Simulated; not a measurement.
**MnPt: which magnetic order is lowest**

Does MnPt prefer parallel or opposed moments?

Main program and level: unnamed code; PBE; plane-wave spin-polarised DFT, collinear, PAW, self-consistent single point; PAW set soft_1.

## (1) The starting structure

It takes space group P4/mmm (No. 123, tetragonal). The conventional cell has a = 2.830 Å, b = 2.830 Å, c = 3.660 Å, α = 90.00°, β = 90.00°, γ = 90.00°. Mn has 8 Pt at 2.71 Å and 4 Mn at 2.83 Å nearest. Pt has 8 Mn at 2.71 Å and 4 Pt at 2.83 Å nearest. Farther neighbours are not listed.

## (2) Start 1: ferro +

The first start has every moment pointing the same way.

Input file input.yaml:

```yaml
crystal:
  lattice:
    - [2.83, 0.0, 0.0]
    - [0.0, 2.83, 0.0]
    - [0.0, 0.0, 3.66]
  atoms:
    - { symbol: Mn, position: [0.0, 0.0, 0.0], spin: 3.5 }
    - { symbol: Pt, position: [0.5, 0.5, 0.5] }
magnetization:
  spin_polarized: true
kpoints:
  mp_grid: { grid: [12, 12, 12] }
hamiltonian:
  xc: pbe
  pseudopotentials: { kind: paw, paw: { folder: soft_1 } }
scf:
  occupations: { method: fermi_dirac, width: 0.05 }
  lower_state_search: "off"
checkpoint:
  write: ground.run
  compress: false
  write_wavefunctions: false
  write_every: 100000
```

Command:

```sh
> dft run input.yaml --threads 4 --pin off --max-ram 8192MiB --backend cpu --events-out ev --progress --plain --runs-dir out
```

Numbers of over 12 decimals in the logs are rounded to 6 here.

Output:

```text
Engine: dft, aarch64-unknown-linux-gnu
Pseudopotentials: kind: paw
Pseudopotential: Mn, paw, valence charge 15, recommended cutoff 420 eV (normal), soft_1/Mn.paw
Pseudopotential: Pt, paw, valence charge 18, recommended cutoff 420 eV (normal), soft_1/Pt.paw
Functional definition: PBE
  parameter kappa = 0.804
  parameter beta = 0.066725
  exchange = pbe_x(kappa = kappa, mu = beta*pi^2/3)
  correlation = pbe_c(beta = beta)
Crystal: 2 atoms, lattice volume = 29.313 Å³
Basis set: ecut = 420 eV, 545 PW (Γ)
Bands: 23, of which v1, the nominal top of the filled ones, is band 17 counted from 1 (16 counted from 0)
Symmetry: 16 space group operations
Space group: P4/mmm (ITA 123), of the structure as read, at distance tolerance 3.1e-5 Å
Magnetic group: BNS 123.339 (UNI 999), of the structure as read, at distance tolerance 3.1e-5 Å
k-points: 196 of 1728
Non-local potential: Mn, projectors of the file, l = 0: 3, l = 1: 2, l = 2: 3, l = 3: 1
Non-local potential: Pt, projectors of the file, l = 0: 3, l = 1: 2, l = 2: 2, l = 3: 1
PAW form: soft (Blöchl's): semilocal exchange-correlation on the pseudo side does not see the compensation charge
PAW one-centre angular grid: Mn, 590 points (default); XC on 64 Gauss nodes
PAW one-centre angular grid: Pt, 590 points (default); XC on 64 Gauss nodes
Initial density: superposition of atomic densities (chi_scale 0.1, normalization cell)
Starting moments: Σ|m| = 3.5 μB on 1 of 2 sites
Initial wavefunctions: pseudopotential atomic-orbital guess
Functional: x = pbe(κ = 0.804, μ = 0.219515), c = pbe(β = 0.066725)
SCF iter   1: F=—  HF=-16425.869020 eV  |F-HF|=—  |Δ(HF+E_count)|=         —  Δρ=1.34e-1 (↑8.62e-2 ↓1.34e-1)  dr2=2.11e1  dr2_m=3.17e-1  M=2.693 μB ∫|m|=2.835 μB  β_m=0.30  ethr=3.10e-3  ⟨swp⟩=4.4  Hψ=33732  notcnv=0
preconditioner: auto → none  [metal: Δε(μ)=0.003 eV  Ē_g=8.789 eV  σ=0.050 eV  W_gap=0.02  n_scr=6 (ndim 8)  ℏωp=28.3 eV  f_vac=0.000  D(μ)=3.07/eV (n_scr^D=36)  sad-step TF]
SCF iter   2: F=—  HF=-16424.355482 eV  |F-HF|=—  |Δ(HF+E_count)|=    1.51e0  Δρ=5.01e-2 (↑3.34e-2 ↓5.01e-2)  dr2=1.34e0  dr2_m=6.80e-2  M=3.761 μB ∫|m|=3.798 μB  β_m=0.30  ethr=3.10e-3  ⟨swp⟩=3.1  Hψ=19556  notcnv=0  defer=300
SCF iter   3: F=—  HF=-16424.072106 eV  |F-HF|=—  |Δ(HF+E_count)|=   2.83e-1  Δρ=2.65e-2 (↑2.64e-2 ↓2.65e-2)  dr2=5.01e-2  dr2_m=1.64e-1  M=3.929 μB ∫|m|=3.977 μB  β_m=0.30  ethr=3.10e-3  ⟨swp⟩=2.2  Hψ=16187  notcnv=0  defer=397
SCF iter   4: F=—  HF=-16424.099192 eV  |F-HF|=—  |Δ(HF+E_count)|=   2.71e-2  Δρ=2.44e-2 (↑2.44e-2 ↓2.21e-2)  dr2=1.46e-2  dr2_m=1.36e-1  M=4.019 μB ∫|m|=4.073 μB  β_m=0.30  ethr=1.52e-4  ⟨swp⟩=2.2  Hψ=12320  notcnv=0  defer=403
Mixer restart at iter 4: flushing history
spin-set hold released at iteration 4 (the charge has settled, or the pull on large starting moments outlasts its swing): the magnetisation degrees of freedom join the quasi-Newton model from the next iteration; the mixer history was flushed
SCF iter   5: F=—  HF=-16424.121923 eV  |F-HF|=—  |Δ(HF+E_count)|=   2.27e-2  Δρ=2.00e-2 (↑1.81e-2 ↓2.00e-2)  dr2=1.44e-2  dr2_m=9.30e-2  M=4.077 μB ∫|m|=4.135 μB  β_m=0.65  ethr=4.41e-5  ⟨swp⟩=1.5  Hψ=10478  notcnv=0  defer=403
SCF iter   6: F=—  HF=-16424.321273 eV  |F-HF|=—  |Δ(HF+E_count)|=   1.99e-1  Δρ=3.13e-2 (↑3.11e-2 ↓3.13e-2)  dr2=1.52e0  dr2_m=5.55e-3  M=4.028 μB ∫|m|=4.118 μB  β_m=0.16  ethr=4.37e-5  ⟨swp⟩=3.0  Hψ=18906  notcnv=0  defer=411  recentre
SCF iter   7: F=—  HF=-16424.144854 eV  |F-HF|=—  |Δ(HF+E_count)|=   1.76e-1  Δρ=1.24e-2 (↑1.24e-2 ↓1.17e-2)  dr2=1.72e-3  dr2_m=3.77e-2  M=4.127 μB ∫|m|=4.196 μB  β_m=0.45  ethr=4.37e-5  ⟨swp⟩=2.7  Hψ=20607  notcnv=0  defer=413
SCF iter   8: F=—  HF=-16424.158903 eV  |F-HF|=—  |Δ(HF+E_count)|=   1.40e-2  Δρ=2.39e-3 (↑1.86e-3 ↓2.39e-3)  dr2=1.39e-3  dr2_m=1.06e-3  M=4.214 μB ∫|m|=4.304 μB  β_m=0.48  ethr=5.21e-6  ⟨swp⟩=2.0  Hψ=17215  notcnv=0  defer=418
SCF iter   9: F=—  HF=-16424.159181 eV  |F-HF|=—  |Δ(HF+E_count)|=   2.78e-4  Δρ=3.25e-4 (↑3.25e-4 ↓2.82e-4)  dr2=6.33e-5  dr2_m=1.21e-5  M=4.208 μB ∫|m|=4.295 μB  β_m=0.56  ethr=4.20e-6  ⟨swp⟩=1.6  Hψ=9746  notcnv=0  defer=418
SCF iter  10: F=—  HF=-16424.159203 eV  |F-HF|=—  |Δ(HF+E_count)|=   2.22e-5  Δρ=1.20e-4 (↑1.17e-4 ↓1.20e-4)  dr2=9.68e-6  dr2_m=2.24e-6  M=4.208 μB ∫|m|=4.295 μB  β_m=0.60  ethr=1.92e-7  ⟨swp⟩=2.5  Hψ=12640  notcnv=0  defer=418
SCF iter  11: F=—  HF=-16424.159207 eV  |F-HF|=—  |Δ(HF+E_count)|=   4.23e-6  Δρ=4.03e-5 (↑2.25e-5 ↓4.03e-5)  dr2=6.76e-7  dr2_m=1.88e-7  M=4.209 μB ∫|m|=4.297 μB  β_m=0.65  ethr=2.93e-8  ⟨swp⟩=2.6  Hψ=13953  notcnv=0  defer=418
SCF iter  12: F=—  HF=-16424.159207 eV  |F-HF|=—  |Δ(HF+E_count)|=   1.30e-7  Δρ=1.37e-5 (↑5.86e-6 ↓1.37e-5)  dr2=1.03e-7  dr2_m=1.53e-8  M=4.209 μB ∫|m|=4.297 μB  β_m=0.81  ethr=2.05e-9  ⟨swp⟩=2.0  Hψ=11714  notcnv=0  defer=418
SCF iter  13: F=-16424.159207 eV  HF=-16424.159207 eV  |F-HF|=1.92e-9  |Δ(HF+E_count)|=   1.74e-8  Δρ=2.67e-6 (↑8.02e-7 ↓2.67e-6)  dr2=2.93e-9  dr2_m=5.92e-10  M=4.209 μB ∫|m|=4.297 μB  ethr=3.03e-10  ⟨swp⟩=2.0  Hψ=16655  notcnv=0
SCF 1 converged in 13 iterations: F = -16424.159207 eV  dr2 = 2.93e-9
  greatest PAW one-centre occupation: 1.000 electrons in one spin orbital (limit 2), on the Mn atom at site 0 (counted from 0), in its partial waves of l = 1
SCF converged after 13 iterations
Magnetization: 4.2091 μB (18.6046 up, 14.3954 down)
Absolute magnetization: 4.2977 μB (∫|ρ↑−ρ↓|, with the PAW one-centre terms)
Spin contamination: 0.0896 ħ² per cell (⟨S²⟩ above its minimum at these occupations)
Per-site moments (μB) at R_I (Å): [(3.741356, 1.118579), (0.385059, 1.118579)]
Free energy (F): -16424.159207 eV
Harris-Foulkes:  -16424.159207 eV  (|F-HF|=1.92e-9)
Internal energy: -16424.148402 eV  (E = F + TS)
E sigma→0 (E₀):  -16424.153804 eV
Entropy (-TS):   -0.010806 eV (-5.403 meV/atom)
Fermi energy:    19.365758 eV
--- Per-component energies (eV) ---
  E_band       = -371.988684
  E_kinetic    = 912.239137
  E_local      = -3532.778262  (includes V_loc(G=0)·N_el)
  E_nonlocal   = 665.553262
  E_hartree    = 1331.709398
  E_xc         = -341.019925
  E_vxc        = -410.274526  (∫ρ·V_xc dr)
  E_paw        = -10813.307560  (= ΣΔE_a)
  E_vpaw       = -670.148808  (= ΣTr[D̂ρ^β])
  E_aug_tail   = 0.001289  (compensation charges beyond the density's cutoff)
  E_ewald      = -4646.545741
  E_smearing   = -0.010806  (= −TS)
  E_closure    = 0.000000  (closes the sum)
  Σ components = -16424.159207   (vs F -16424.159207, Δ=0.00e0)
```

Wall time 5 s (4 threads of Arm Neoverse V1, shared host); peak memory 0.44 GiB.

The column dr2 measures how far the density is from self-consistency, as an energy; F and HF (Harris–Foulkes) agree once it is small.

Site moment by atom:

```csv
atom,site moment (μB)
Mn1,3.74
Pt2,0.39
```

The run ends ferromagnetic, with moments up to 3.74 μB.

## (3) Start 2: antiferro q=(1/2,1/2,0) +−

Wavevectors q are in fractions of the reciprocal vectors of the first cell as typed.

Opposed moments come next; the k mesh has the same density, so that energies compare.

This order needs a doubled cell of 4 atoms.

input.yaml, the sections that differ from step 2:

```yaml
crystal:
  lattice:
    - [5.66, 0.0, 0.0]
    - [2.83, 2.83, 0.0]
    - [0.0, 0.0, 3.66]
  atoms:
    - { symbol: Mn, position: [0.0, 0.0, 0.0], spin: 3.5 }
    - { symbol: Mn, position: [0.5, 0.0, 0.0], spin: -3.5 }
    - { symbol: Pt, position: [0.0, 0.5, 0.5] }
    - { symbol: Pt, position: [0.5, 0.5, 0.5] }
kpoints:
  mp_grid: { grid: [6, 12, 12] }
# magnetization, hamiltonian, scf, checkpoint: as in step 2
```

Output:

```text
[...]
Crystal: 4 atoms, lattice volume = 58.625 Å³
Basis set: ecut = 420 eV, 1117 PW (Γ)
Bands: 44, of which v1, the nominal top of the filled ones, is band 33 counted from 1 (32 counted from 0)
[... 1 set-up line as in the run before ...]
[...]
k-points: 112 of 864
[...]
Starting moments: Σ|m| = 7 μB on 2 of 4 sites
Starting magnetic order: antiferromagnet; a translation exchanges its spin sublattices: spin-degenerate at every k-point
[...]
SCF iter   1: F=—  HF=-32851.807453 eV  |F-HF|=—  |Δ(HF+E_count)|=         —  Δρ=9.52e-2 (↑9.52e-2 ↓9.52e-2)  dr2=3.13e1  dr2_m=2.02e-1  M=0.000 μB ∫|m|=6.129 μB  β_m=0.30  ethr=3.10e-3  ⟨swp⟩=5.3  Hψ=15868  notcnv=0  defer=41
[...]
spin=Collinear: Kerker preconditioning applied to the charge; magnetization (m = ρ↑ − ρ↓) channel mixes plain (no charge-response kernel on spin).
SCF iter   2: F=—  HF=-32849.428929 eV  |F-HF|=—  |Δ(HF+E_count)|=    2.38e0  Δρ=3.75e-2 (↑3.75e-2 ↓3.75e-2)  dr2=2.14e0  dr2_m=9.25e-2  M=0.000 μB ∫|m|=7.288 μB  β_m=0.30  ethr=3.10e-3  ⟨swp⟩=2.8  Hψ=9008  notcnv=0  defer=241
[...]
SCF iter  10: F=-32849.010279 eV  HF=-32849.010279 eV  |F-HF|=1.63e-8  |Δ(HF+E_count)|=   7.94e-7  Δρ=4.37e-6 (↑4.37e-6 ↓4.37e-6)  dr2=2.99e-8  dr2_m=5.15e-9  M=0.000 μB ∫|m|=7.844 μB  ethr=1.52e-10  ⟨swp⟩=2.0  Hψ=13655  notcnv=0
SCF 1 converged in 10 iterations: F = -32849.010279 eV  dr2 = 2.99e-8
[...]
SCF converged after 10 iterations
Magnetization: 0.0000 μB (33.0000 up, 33.0000 down)
Absolute magnetization: 7.8589 μB (∫|ρ↑−ρ↓|, with the PAW one-centre terms)
[...]
Per-site moments (μB) at R_I (Å): [(3.700181, 1.118579), (-3.700181, 1.118579), (1.0392114880965002e-16, 1.118579), (-1.0392114880965002e-16, 1.118579)]
Free energy (F): -32849.010279 eV
[...]
Internal energy: -32849.006175 eV  (E = F + TS)
E sigma→0 (E₀):  -32849.008227 eV
Entropy (-TS):   -0.004104 eV (-1.026 meV/atom)
Fermi energy:    19.828331 eV
[...]
```

It took 5.3 s on 4 threads; peak memory 0.6 GiB.

Site moment by atom:

```csv
atom,site moment (μB)
Mn1,3.70
Mn2,-3.70
Pt3,0.00
Pt4,0.00
```

The run ends antiferromagnetic, with moments up to 3.70 μB, 173 meV an atom below the first run in free energy.

## (4) Order 3, typed as antiferro q=(0,0,1/2) +−

The density is converged from the given moments; the state reached depends on that start.

This order needs a doubled cell of 4 atoms.

This run holds the same structure in another cell (a 5.660 → 2.830 Å, b 4.002 → 2.830 Å, c 3.660 → 7.320 Å, γ 45.0 → 90.0°).

input.yaml, the sections that differ from step 3:

```yaml
crystal:
  lattice:
    - [2.83, 0.0, 0.0]
    - [0.0, 2.83, 0.0]
    - [0.0, 0.0, 7.32]
  atoms:
    - { symbol: Mn, position: [0.0, 0.0, 0.0], spin: 3.5 }
    - { symbol: Mn, position: [0.0, 0.0, 0.5], spin: -3.5 }
    - { symbol: Pt, position: [0.5, 0.5, 0.25] }
    - { symbol: Pt, position: [0.5, 0.5, 0.75] }
kpoints:
  mp_grid: { grid: [12, 12, 6] }
# magnetization, hamiltonian, scf, checkpoint: as in step 3
```

Output:

```text
[...]
Crystal: 4 atoms, lattice volume = 58.625 Å³
Basis set: ecut = 420 eV, 1133 PW (Γ)
Bands: 44, of which v1, the nominal top of the filled ones, is band 33 counted from 1 (32 counted from 0)
[... 1 set-up line as in the run before ...]
[...]
k-points: 112 of 864
[...]
Starting moments: Σ|m| = 7 μB on 2 of 4 sites
[...]
Absolute magnetization: 8.1072 μB (∫|ρ↑−ρ↓|, with the PAW one-centre terms)
[...]
Per-site moments (μB) at R_I (Å): [(3.735691, 1.118579), (-3.735691, 1.118579), (7.28842563106543e-16, 1.118579), (-6.967516625738077e-16, 1.118579)]
Free energy (F): -32848.451071 eV
[...]
Internal energy: -32848.428165 eV  (E = F + TS)
E sigma→0 (E₀):  -32848.439618 eV
Entropy (-TS):   -0.022906 eV (-5.727 meV/atom)
Fermi energy:    19.478046 eV
[...]
[key lines of the parts left out:]
SCF converged after 10 iterations
Magnetization: 0.0000 μB (33.0000 up, 33.0000 down)
```

Wall time 4.5 s (4 threads); peak memory 0.59 GiB; 17 s of CPU time.

Site moment by atom:

```csv
atom,site moment (μB)
Mn1,3.74
Mn2,-3.74
Pt3,0.00
Pt4,0.00
```

The run ends antiferromagnetic, with moments up to 3.74 μB, 33.2 meV an atom below the first run in free energy.

## (5) Start 4: antiferro q=(1/2,1/2,1/2) +−

A self-consistent run from these starting moments shows which magnetic state they lead to.

This order needs a doubled cell of 4 atoms.

This run holds the same structure in another cell (a 2.830 → 5.660 Å, b 2.830 → 4.002 Å, c 7.320 → 4.626 Å, α 90.0 → 64.4°, β 90.0 → 52.3°, γ 90.0 → 45.0°).

input.yaml, the sections that differ from step 4:

```yaml
crystal:
  lattice:
    - [5.66, 0.0, 0.0]
    - [2.83, 2.83, 0.0]
    - [2.83, 0.0, 3.66]
  atoms:
    - { symbol: Mn, position: [0.0, 0.0, 0.0], spin: 3.5 }
    - { symbol: Mn, position: [0.5, 0.0, 0.0], spin: -3.5 }
    - { symbol: Pt, position: [0.75, 0.5, 0.5] }
    - { symbol: Pt, position: [0.25, 0.5, 0.5] }
kpoints:
  mp_grid: { grid: [6, 12, 12] }
# magnetization, hamiltonian, scf, checkpoint: as in step 4
```

Output:

```text
[...]
Crystal: 4 atoms, lattice volume = 58.625 Å³
Basis set: ecut = 420 eV, 1129 PW (Γ)
Bands: 44, of which v1, the nominal top of the filled ones, is band 33 counted from 1 (32 counted from 0)
[... 1 set-up line as in the run before ...]
[...]
k-points: 100 of 864
[...]
Starting moments: Σ|m| = 7 μB on 2 of 4 sites
[...]
Absolute magnetization: 7.7371 μB (∫|ρ↑−ρ↓|, with the PAW one-centre terms)
[...]
Per-site moments (μB) at R_I (Å): [(3.641224, 1.118579), (-3.641224, 1.118579), (-1.0243941349433536e-16, 1.118579), (1.0243941349433516e-16, 1.118579)]
Free energy (F): -32848.846235 eV
[...]
Internal energy: -32848.830938 eV  (E = F + TS)
E sigma→0 (E₀):  -32848.838586 eV
Entropy (-TS):   -0.015297 eV (-3.824 meV/atom)
Fermi energy:    19.293978 eV
[...]
[key lines of the parts left out:]
SCF converged after 11 iterations
Magnetization: 0.0000 μB (33.0000 up, 33.0000 down)
```

The job ended after 4.2 s (4 threads; peak memory 0.57 GiB).

The run ends antiferromagnetic, with moments up to 3.64 μB, 132 meV an atom below the first run in free energy.

## (6) Order 5, typed as antiferro q=(0,1/2,1/2) +−

This order needs a doubled cell of 4 atoms.

This run holds the same structure in another cell (a 5.660 → 2.830 Å, b 4.002 → 5.660 Å, α 64.4 → 52.3°, β 52.3 → 90.0°, γ 45.0 → 90.0°).

input.yaml, the sections that differ from step 5:

```yaml
crystal:
  lattice:
    - [2.83, 0.0, 0.0]
    - [0.0, 5.66, 0.0]
    - [0.0, 2.83, 3.66]
  atoms:
    - { symbol: Mn, position: [0.0, 0.0, 0.0], spin: 3.5 }
    - { symbol: Mn, position: [0.0, 0.5, 0.0], spin: -3.5 }
    - { symbol: Pt, position: [0.5, 0.0, 0.5] }
    - { symbol: Pt, position: [0.5, 0.5, 0.5] }
kpoints:
  mp_grid: { grid: [12, 6, 12] }
# magnetization, hamiltonian, scf, checkpoint: as in step 5
```

Output:

```text
[...]
Crystal: 4 atoms, lattice volume = 58.625 Å³
Basis set: ecut = 420 eV, 1117 PW (Γ)
Bands: 44, of which v1, the nominal top of the filled ones, is band 33 counted from 1 (32 counted from 0)
Symmetry: 8 space group operations
[...]
k-points: 175 of 864
[...]
Starting moments: Σ|m| = 7 μB on 2 of 4 sites
[...]
Absolute magnetization: 7.8395 μB (∫|ρ↑−ρ↓|, with the PAW one-centre terms)
[...]
Per-site moments (μB) at R_I (Å): [(3.686496, 1.118579), (-3.686496, 1.118579), (3.690654172166056e-16, 1.118579), (-3.690654172166056e-16, 1.118579)]
Free energy (F): -32848.414293 eV
[...]
Internal energy: -32848.389405 eV  (E = F + TS)
E sigma→0 (E₀):  -32848.401849 eV
Entropy (-TS):   -0.024888 eV (-6.222 meV/atom)
Fermi energy:    19.573082 eV
[...]
[key lines of the parts left out:]
SCF converged after 11 iterations
Magnetization: 0.0000 μB (33.0000 up, 33.0000 down)
```

The job ended after 7.1 s (4 threads; peak memory 0.74 GiB; 27 s of CPU time).

The run ends antiferromagnetic, with moments up to 3.69 μB, 24.0 meV an atom below the first run in free energy.

## (7) Order 6, typed as antiferro q=(0,1/2,0) +−

The cell is doubled to 4 atoms to hold this order.

This run holds the same structure in another cell (c 4.626 → 3.660 Å, α 52.3 → 90.0°).

input.yaml, the sections that differ from step 6:

```yaml
crystal:
  lattice:
    - [2.83, 0.0, 0.0]
    - [0.0, 5.66, 0.0]
    - [0.0, 0.0, 3.66]
  atoms:
    - { symbol: Mn, position: [0.0, 0.0, 0.0], spin: 3.5 }
    - { symbol: Mn, position: [0.0, 0.5, 0.0], spin: -3.5 }
    - { symbol: Pt, position: [0.5, 0.25, 0.5] }
    - { symbol: Pt, position: [0.5, 0.75, 0.5] }
# magnetization, kpoints, hamiltonian, scf, checkpoint: as in step 6
```

Output:

```text
[...]
Crystal: 4 atoms, lattice volume = 58.625 Å³
Basis set: ecut = 420 eV, 1127 PW (Γ)
Bands: 44, of which v1, the nominal top of the filled ones, is band 33 counted from 1 (32 counted from 0)
[... 1 set-up line as in the run before ...]
[...]
k-points: 196 of 864
[...]
Starting moments: Σ|m| = 7 μB on 2 of 4 sites
[...]
Absolute magnetization: 7.9323 μB (∫|ρ↑−ρ↓|, with the PAW one-centre terms)
[...]
Per-site moments (μB) at R_I (Å): [(3.688219, 1.118579), (-3.688219, 1.118579), (-1.0665842889115473e-16, 1.118579), (1.2161153406330307e-16, 1.118579)]
Free energy (F): -32848.768706 eV
[...]
Internal energy: -32848.755680 eV  (E = F + TS)
E sigma→0 (E₀):  -32848.762193 eV
Entropy (-TS):   -0.013027 eV (-3.257 meV/atom)
Fermi energy:    19.364250 eV
[...]
[key lines of the parts left out:]
SCF converged after 10 iterations
Magnetization: 0.0000 μB (33.0000 up, 33.0000 down)
```

The job ended after 8.1 s (4 threads; peak memory 0.78 GiB; 31 s of CPU time).

The run ends antiferromagnetic, with moments up to 3.69 μB, 113 meV an atom below the first run in free energy.

## (8) Ranking

Lowest of the starts tried; no proof of the ground state. Ranking, by row:

```csv
typed order,final state,order kept,energy over the lowest (meV an atom),energy (meV a magnetic atom),largest moment (μB),net moment (μB a cell),atoms
"antiferro q=(1/2,1/2,0) +-",antiferromagnetic,yes,0,0,3.7,0,4
"antiferro q=(1/2,1/2,1/2) +-",antiferromagnetic,yes,41.01,82.02,3.641,0,4
"antiferro q=(0,1/2,0) +-",antiferromagnetic,yes,60.39,120.8,3.688,0,4
"antiferro q=(0,0,1/2) +-",antiferromagnetic,yes,139.8,279.6,3.736,0,4
"antiferro q=(0,1/2,1/2) +-",antiferromagnetic,yes,149,298,3.687,0,4
ferro +,ferromagnetic,yes,173,345.9,3.741,4.209,2
```

## (9) Do the couplings give these energies?

Couplings from a run on the lowest state (constrained moments), the nearest shells, then any above a tenth of the largest J:

```csv
pair,distance (Å),mean J (meV),range within the shell (meV)
Mn–Mn,2.83,-24.2,0
Mn–Mn,3.66,16.2,0
Mn–Mn,4.00,2.41,0
Mn–Mn,4.63,-4.72,0
Mn–Mn,5.42,-7.84,0
Mn–Mn,5.66,4.87,0
Mn–Mn,6.33,0.492,0
Mn–Mn,6.74,0.872,0
```

With E = −Σ J e·e over ordered pairs, summed pair by pair out to 11.21 Å, the orders cost (meV a magnetic atom):

```csv
typed order,self-consistent,from the couplings
"antiferro q=(1/2,1/2,0) +-",0.0,0.0
"antiferro q=(1/2,1/2,1/2) +-",82.0,56.7
"antiferro q=(0,1/2,0) +-",120.8,37.5
"antiferro q=(0,0,1/2) +-",279.6,150.2
"antiferro q=(0,1/2,1/2) +-",298.0,242.7
ferro +,345.9,272.1
```

## (10) Summary of results

```json
{"lowest state found": "antiferromagnetic (typed antiferro q=(1/2,1/2,0) +−)", "largest site moment in that state": "3.70 μB", "net moment a cell in that state": "0 μB", "next state": "antiferromagnetic, 82.0 meV a magnetic atom higher"}
```

**Reading.** Of the runs that finished, the antiferromagnetic state from the start «antiferro q=(1/2,1/2,0) +−» lies lowest, with moments up to 3.70 μB, 82 meV a magnetic atom below the next, another antiferromagnetic state. The moments on Mn change by no more than 3 % between the orders, so they keep their size. The couplings rank the orders otherwise than the self-consistent runs; why was not tested.

Caveats: Only free energies at a smearing of 0.05 eV are compared; with states at the Fermi level the differences shift at zero width. Only 6 distinct collinear end states were compared; further patterns, canted and longer-period orders are not in the ranking. The cell is a database entry; whether it is the phase that this substance takes at low temperature was not checked, so the results belong to this structure alone. The program's own search for lower states was off in the run that this rests on.

[Logs and program files are shortened in this print: banners, set-up blocks, solver, clock and traceback lines can be left out without a mark of their own.]

[Logs are printed without paths, hosts, clocks, repeated set-up lines and the standing remarks that a program may print on its own settings, such as how far it seeks lower states.]

[Hosts, paths, dates, database ids (printed as entryN), source tags and the programs' standing remarks are cut or masked in the printed files.]

[Where a cell is said to come from a database of computed structures, the database is the Materials Project.]
